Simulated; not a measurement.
# AlPO4 (P3_121): the host for defect calculations

Aim: the runs on the perfect crystal AlPO4 (P3_121) that a defect calculation needs first.

Main program and level: unnamed code; plane-wave PAW DFT, LDA; single point of the host's primitive cell on a dense mesh, in the first sound run; inputs show where later runs differ.

### 1. Set-up

Symmetry: P3_121, No. 152, trigonal system. Conventional cell: a = 4.886 Å, b = 4.886 Å, c = 10.848 Å, α = 90.00°, β = 90.00°, γ = 120.00°. Al has 4 O at 1.73 to 1.74 Å nearest. P has 4 O at 1.53 Å nearest. Nearest to O lie 1 P at 1.53 Å and 1 Al at 1.74 Å. Nearest to O lie 1 P at 1.53 Å and 1 Al at 1.73 Å. Farther neighbours and most contacts between anions are not listed.

### 2. Primitive cell on a dense mesh

A dense mesh gives the host's converged energy, against which the supercell's sampling is tested.

dense/input.yaml

```yaml
crystal:
  lattice:
    - [4.8855066496, 2.85e-08, 0.0]
    - [-2.4427533495, 4.2309728546, 0.0]
    - [0.0, 0.0, 10.8476366145]
  atoms:
    - { symbol: Al, position: [0.4614572625, 0.0, 0.3333333333] }
    - { symbol: Al, position: [0.0, 0.4614572625, 0.6666666667] }
    - { symbol: Al, position: [0.5385427375, 0.5385427375, 0.0] }
    - { symbol: P, position: [0.4605629461, 0.0, 0.8333333333] }
    - { symbol: P, position: [0.0, 0.4605629461, 0.1666666667] }
    - { symbol: P, position: [0.5394370539, 0.5394370539, 0.5] }
    - { symbol: O, position: [0.2663205625, 0.4109556809, 0.1197085146] }
    - { symbol: O, position: [0.5890443191, 0.8553648816, 0.4530418479] }
    - { symbol: O, position: [0.1446351184, 0.7336794375, 0.7863751813] }
    - { symbol: O, position: [0.8553648816, 0.5890443191, 0.5469581521] }
    - { symbol: O, position: [0.7336794375, 0.1446351184, 0.2136248187] }
    - { symbol: O, position: [0.4109556809, 0.2663205625, 0.8802914854] }
    - { symbol: O, position: [0.4149921099, 0.3010531199, 0.3942738334] }
    - { symbol: O, position: [0.6989468801, 0.11393899, 0.7276071667] }
    - { symbol: O, position: [0.88606101, 0.5850078901, 0.0609405] }
    - { symbol: O, position: [0.11393899, 0.6989468801, 0.2723928333] }
    - { symbol: O, position: [0.5850078901, 0.88606101, 0.9390595] }
    - { symbol: O, position: [0.3010531199, 0.4149921099, 0.6057261666] }
basis:
  ecutwfc: 420
  xc_grid: 2
hamiltonian:
  xc: lda
kpoints:
  mp_grid: { grid: [7, 7, 3] }
scf:
  occupations: { method: fermi_dirac, width: 0.01 }
  max_iter: 80
```

Command:

```
$ dft run input.yaml --threads 4 --pin off --max-ram 7536MiB --backend cpu --events-out ev --progress --plain --runs-dir out
```

Numbers of over 12 decimals in the logs are rounded to 6 here.

The log of the run:

```text
Engine: dft, x86_64-unknown-linux-gnu
Pseudopotentials: kind: paw
Pseudopotential: Al, paw, valence charge 3, recommended cutoff 420 eV (normal), Al.paw
Pseudopotential: P, paw, valence charge 5, recommended cutoff 420 eV (normal), P.paw
Pseudopotential: O, paw, valence charge 6, recommended cutoff 420 eV (normal), O.paw
Functional definition: SPW92
  exchange = slater_x
  correlation = pw_c
Crystal: 18 atoms, lattice volume = 224.225 Å³
Basis set: ecut = 420 eV, 4375 PW (Γ), exchange–correlation on 72×72×150 points (8 copies of the dense FFT grid, shifted against one another)
Bands: 66, of which v1, the nominal top of the filled ones, is band 48 counted from 1 (47 counted from 0)
Symmetry: 6 space group operations
Space group: P3121 (ITA 152), of the structure as read, at distance tolerance 6.1e-5 Å
k-points: 20 of 147 (time reversal used)
Non-local potential: Al, projectors of the file, l = 0: 2, l = 1: 2, l = 2: 1
Non-local potential: P, projectors of the file, l = 0: 2, l = 1: 2, l = 2: 2
Non-local potential: O, projectors of the file, l = 0: 2, l = 1: 2, l = 2: 1
PAW form: soft (Blöchl's): semilocal exchange-correlation on the pseudo side does not see the compensation charge
PAW frozen core: Al, regenerated for the run's functional, and the local potential with it (the file was generated under x = pbe(κ = 0.804, μ = 0.219515), c = pbe(β = 0.066725))
PAW frozen core: P, regenerated for the run's functional, and the local potential with it (the file was generated under x = pbe(κ = 0.804, μ = 0.219515), c = pbe(β = 0.066725))
PAW frozen core: O, regenerated for the run's functional, and the local potential with it (the file was generated under x = pbe(κ = 0.804, μ = 0.219515), c = pbe(β = 0.066725))
PAW one-centre angular grid: Al, 110 points (default); XC on 64 Gauss nodes
PAW one-centre angular grid: P, 110 points (default); XC on 64 Gauss nodes
PAW one-centre angular grid: O, 110 points (default); XC on 64 Gauss nodes
Initial density: superposition of atomic densities (neutral atoms: chi_scale 0, normalization atom), corrected by the library's trained network
Initial wavefunctions: pseudopotential atomic-orbital guess
Functional: x = slater, c = lda
SCF iter   1: F=—  HF=-10397.995404 eV  |F-HF|=—  |Δ(HF+E_count)|=         —  Δρ=1.34e-2  dr2=3.64e-1  ethr=1.77e-3  ⟨swp⟩=8.2  Hψ=7155  notcnv=0  defer=136
preconditioner: auto → Resta (q_TF=auto, 2.369 Å⁻¹)  ε∞=3.1  [insulator: Δε(μ)=5.630 eV  Ē_g=16.644 eV  σ=0.010 eV  W_gap=1.00  n_scr=50 (ndim 8)  ℏωp=24.3 eV  f_vac=0.106  D(μ)=0.00/eV (n_scr^D=0)  ε∞_Penn≈3.1]
SCF iter   2: F=—  HF=-10397.890417 eV  |F-HF|=—  |Δ(HF+E_count)|=   1.05e-1  Δρ=3.61e-3  dr2=1.57e-2  ethr=3.79e-4  ⟨swp⟩=3.0  Hψ=2502  notcnv=0  defer=210
SCF iter   3: F=—  HF=-10397.886611 eV  |F-HF|=—  |Δ(HF+E_count)|=   3.81e-3  Δρ=1.70e-3  dr2=4.90e-3  ethr=1.64e-5  ⟨swp⟩=3.6  Hψ=2121  notcnv=0  defer=30
automatic band count: iteration 3 solves 57 bands in place of 66: the levels show a gap, and the empty bands left out lie too high to hold charge; the band table lists the bands solved (type scf.n_extra_bands for more)
SCF iter   4: F=—  HF=-10397.885312 eV  |F-HF|=—  |Δ(HF+E_count)|=   1.30e-3  Δρ=2.14e-4  dr2=9.47e-5  ethr=5.10e-6  ⟨swp⟩=4.1  Hψ=2129  notcnv=0  defer=30
SCF iter   5: F=—  HF=-10397.885088 eV  |F-HF|=—  |Δ(HF+E_count)|=   2.24e-4  Δρ=9.73e-5  dr2=1.81e-5  ethr=9.87e-8  ⟨swp⟩=2.1  Hψ=1768  notcnv=0  defer=30
SCF iter   6: F=—  HF=-10397.885091 eV  |F-HF|=—  |Δ(HF+E_count)|=   2.28e-6  Δρ=6.08e-5  dr2=6.36e-6  ethr=1.88e-8  ⟨swp⟩=2.5  Hψ=2159  notcnv=0  defer=30
SCF iter   7: F=-10397.885090 eV  HF=-10397.885090 eV  |F-HF|=2.83e-8  |Δ(HF+E_count)|=   9.31e-7  Δρ=9.61e-6  dr2=1.96e-7  ethr=2.34e-10  ⟨swp⟩=2.9  Hψ=3866  notcnv=0
SCF 1 converged in 7 iterations: F = -10397.885090 eV  dr2 = 1.96e-7
  greatest PAW one-centre occupation: 0.860 electrons in one spin orbital (limit 2), on the O atom at site 11 (counted from 0), in its partial waves of l = 0
SCF converged after 7 iterations
Free energy (F): -10397.885090 eV
Harris-Foulkes:  -10397.885090 eV  (|F-HF|=2.83e-8)
Internal energy: -10397.885090 eV  (E = F + TS)
E sigma→0 (E₀):  -10397.885090 eV
Fermi energy:    5.137887 eV
--- Per-component energies (eV) ---
  E_band       = -448.061999
  E_kinetic    = 2444.285753
  E_local      = -6039.441183  (includes V_loc(G=0)·N_el)
  E_nonlocal   = 729.791965
  E_hartree    = 2155.477729
  E_xc         = -1179.663715
  E_vxc        = -1399.964725  (∫ρ·V_xc dr)
  E_paw        = -4728.956714  (= ΣΔE_a)
  E_vpaw       = -493.725704  (= ΣTr[D̂ρ^β])
  E_aug_tail   = 0.031055  (compensation charges beyond the density's cutoff)
  E_ewald      = -3781.092241
  E_core_change = 1.682262  (= ΣΔE_core)
  E_smearing   = -0.000000  (= −TS)
  E_closure    = -0.000000  (closes the sum)
  Σ components = -10397.885090   (vs F -10397.885090, Δ=0.00e0)
```

The job ended after 5.5 s (4 threads of Intel Xeon Platinum 8259CL at 2.50GHz (Skylake/Cascade Lake), shared host; peak memory 0.73 GiB).

### 3. Self-consistent run

This step: plane-wave PAW DFT, LDA; single point of the defect-free supercell, a test of its k-points.

System of this step: AlPO4 (P3_121). The cell holds 54 atoms: 9 Al, 9 P and 36 O. Its edges and angles: a = 8.462 Å, b = 8.462 Å, c = 10.848 Å, α = 90.0°, β = 90.0°, γ = 120.0°.

pristine.sampling/input.yaml

```yaml
crystal:
  lattice:
    - [7.3282599497, 4.2309729117, 0.0]
    - [-7.3282599991, 4.2309728261, 0.0]
    - [0.0, 0.0, 10.8476366145]
  atoms:
    - { symbol: Al, position: [0.1538190875, 0.8461809125, 0.3333333333] }
    - { symbol: Al, position: [0.4871524208, 0.5128475792, 0.3333333333] }
    - { symbol: Al, position: [0.8204857542, 0.1795142458, 0.3333333333] }
    - { symbol: Al, position: [0.1538190875, 0.307638175, 0.6666666667] }
    - { symbol: Al, position: [0.4871524208, 0.9743048417, 0.6666666667] }
    - { symbol: Al, position: [0.8204857542, 0.6409715083, 0.6666666667] }
    - { symbol: Al, position: [0.0256951583, 0.5128475792, 0.0] }
    - { symbol: Al, position: [0.3590284917, 0.1795142458, 0.0] }
    - { symbol: Al, position: [0.692361825, 0.8461809125, 0.0] }
    - { symbol: P, position: [0.153520982, 0.846479018, 0.8333333333] }
    - { symbol: P, position: [0.4868543153, 0.5131456847, 0.8333333333] }
    - { symbol: P, position: [0.8201876487, 0.1798123513, 0.8333333333] }
    - { symbol: P, position: [0.153520982, 0.307041964, 0.1666666667] }
    - { symbol: P, position: [0.4868543153, 0.9737086307, 0.1666666667] }
    - { symbol: P, position: [0.8201876487, 0.6403752973, 0.1666666667] }
    - { symbol: P, position: [0.0262913693, 0.5131456847, 0.5] }
    - { symbol: P, position: [0.3596247027, 0.1798123513, 0.5] }
    - { symbol: P, position: [0.692958036, 0.846479018, 0.5] }
    - { symbol: O, position: [0.2257587478, 0.1851969331, 0.1197085146] }
    - { symbol: O, position: [0.5590920811, 0.8518635998, 0.1197085146] }
    - { symbol: O, position: [0.8924254144, 0.5185302665, 0.1197085146] }
    - { symbol: O, position: [0.1481364002, 0.7072284814, 0.4530418479] }
    - { symbol: O, position: [0.4814697335, 0.3738951481, 0.4530418479] }
    - { symbol: O, position: [0.8148030669, 0.0405618147, 0.4530418479] }
    - { symbol: O, position: [0.2927715186, 0.4409079189, 0.7863751813] }
    - { symbol: O, position: [0.6261048519, 0.1075745856, 0.7863751813] }
    - { symbol: O, position: [0.9594381853, 0.7742412522, 0.7863751813] }
    - { symbol: O, position: [0.1481364002, 0.4409079189, 0.5469581521] }
    - { symbol: O, position: [0.4814697335, 0.1075745856, 0.5469581521] }
    - { symbol: O, position: [0.8148030669, 0.7742412522, 0.5469581521] }
    - { symbol: O, position: [0.2927715186, 0.8518635998, 0.2136248187] }
    - { symbol: O, position: [0.6261048519, 0.5185302665, 0.2136248187] }
    - { symbol: O, position: [0.9594381853, 0.1851969331, 0.2136248187] }
    - { symbol: O, position: [0.2257587478, 0.0405618147, 0.8802914854] }
    - { symbol: O, position: [0.5590920811, 0.7072284814, 0.8802914854] }
    - { symbol: O, position: [0.8924254144, 0.3738951481, 0.8802914854] }
    - { symbol: O, position: [0.2386817432, 0.0623713767, 0.3942738334] }
    - { symbol: O, position: [0.5720150766, 0.7290380433, 0.3942738334] }
    - { symbol: O, position: [0.9053484099, 0.39570471, 0.3942738334] }
    - { symbol: O, position: [0.2709619567, 0.8429770333, 0.7276071667] }
    - { symbol: O, position: [0.60429529, 0.5096437, 0.7276071667] }
    - { symbol: O, position: [0.9376286233, 0.1763103667, 0.7276071667] }
    - { symbol: O, position: [0.1570229667, 0.4279849234, 0.0609405] }
    - { symbol: O, position: [0.4903563, 0.0946515901, 0.0609405] }
    - { symbol: O, position: [0.8236896333, 0.7613182568, 0.0609405] }
    - { symbol: O, position: [0.2709619567, 0.4279849234, 0.2723928333] }
    - { symbol: O, position: [0.60429529, 0.0946515901, 0.2723928333] }
    - { symbol: O, position: [0.9376286233, 0.7613182568, 0.2723928333] }
    - { symbol: O, position: [0.1570229667, 0.7290380433, 0.9390595] }
    - { symbol: O, position: [0.4903563, 0.39570471, 0.9390595] }
    - { symbol: O, position: [0.8236896333, 0.0623713767, 0.9390595] }
    - { symbol: O, position: [0.2386817432, 0.1763103667, 0.6057261666] }
    - { symbol: O, position: [0.5720150766, 0.8429770333, 0.6057261666] }
    - { symbol: O, position: [0.9053484099, 0.5096437, 0.6057261666] }
basis:
  ecutwfc: 420
  xc_grid: 2
hamiltonian:
  xc: lda
kpoints:
  mp_grid: { grid: [1, 1, 1] }
scf:
  occupations: { method: fermi_dirac, width: 0.01 }
  max_iter: 80
```

The log of the run:

```text
[...]
Crystal: 54 atoms, lattice volume = 672.676 Å³
Basis set: ecut = 420 eV, 13135 PW (Γ), exchange–correlation on 120×120×150 points (8 copies of the dense FFT grid, shifted against one another)
Bands: 198, of which v1, the nominal top of the filled ones, is band 144 counted from 1 (143 counted from 0)
Symmetry: 18 space group operations
[...]
k-points: 1
[...]
SCF iter   1: F=—  HF=-31193.953037 eV  |F-HF|=—  |Δ(HF+E_count)|=         —  Δρ=1.34e-2  dr2=1.08e0  ethr=1.77e-3  ⟨swp⟩=7.0  Hψ=1036  notcnv=0  defer=28
[...]
SCF iter   7: F=-31193.620893 eV  HF=-31193.620893 eV  |F-HF|=9.83e-8  |Δ(HF+E_count)|=   4.45e-6  Δρ=7.42e-6  dr2=2.43e-7  ethr=2.34e-10  ⟨swp⟩=2.0  Hψ=594  notcnv=0
SCF 1 converged in 7 iterations: F = -31193.620893 eV  dr2 = 2.43e-7
[...]
SCF converged after 7 iterations
Free energy (F): -31193.620893 eV
[...]
Internal energy: -31193.620893 eV  (E = F + TS)
E sigma→0 (E₀):  -31193.620893 eV
Fermi energy:    5.134049 eV
[...]
```

The job ended after 2.7 s (4 threads; peak memory 0.73 GiB; 9 s of CPU time).

Numbers from this step:

* energy over dense mesh: 6.37e-4 eV/atom

[end of part 1 of 3]

[Logs are printed without paths, hosts, clocks, repeated set-up lines and the standing remarks that a program may print on its own settings, such as how far it seeks lower states.]

[Hosts, paths, dates, database ids (printed as entryN), source tags and the programs' standing remarks are cut or masked in the printed files.]

[Runs of the host that timed out are not shown.]

[For some hosts the program warned that the k-mesh of the response run may be too coarse for force constants and the static dielectric constant; such warnings are not always shown.]
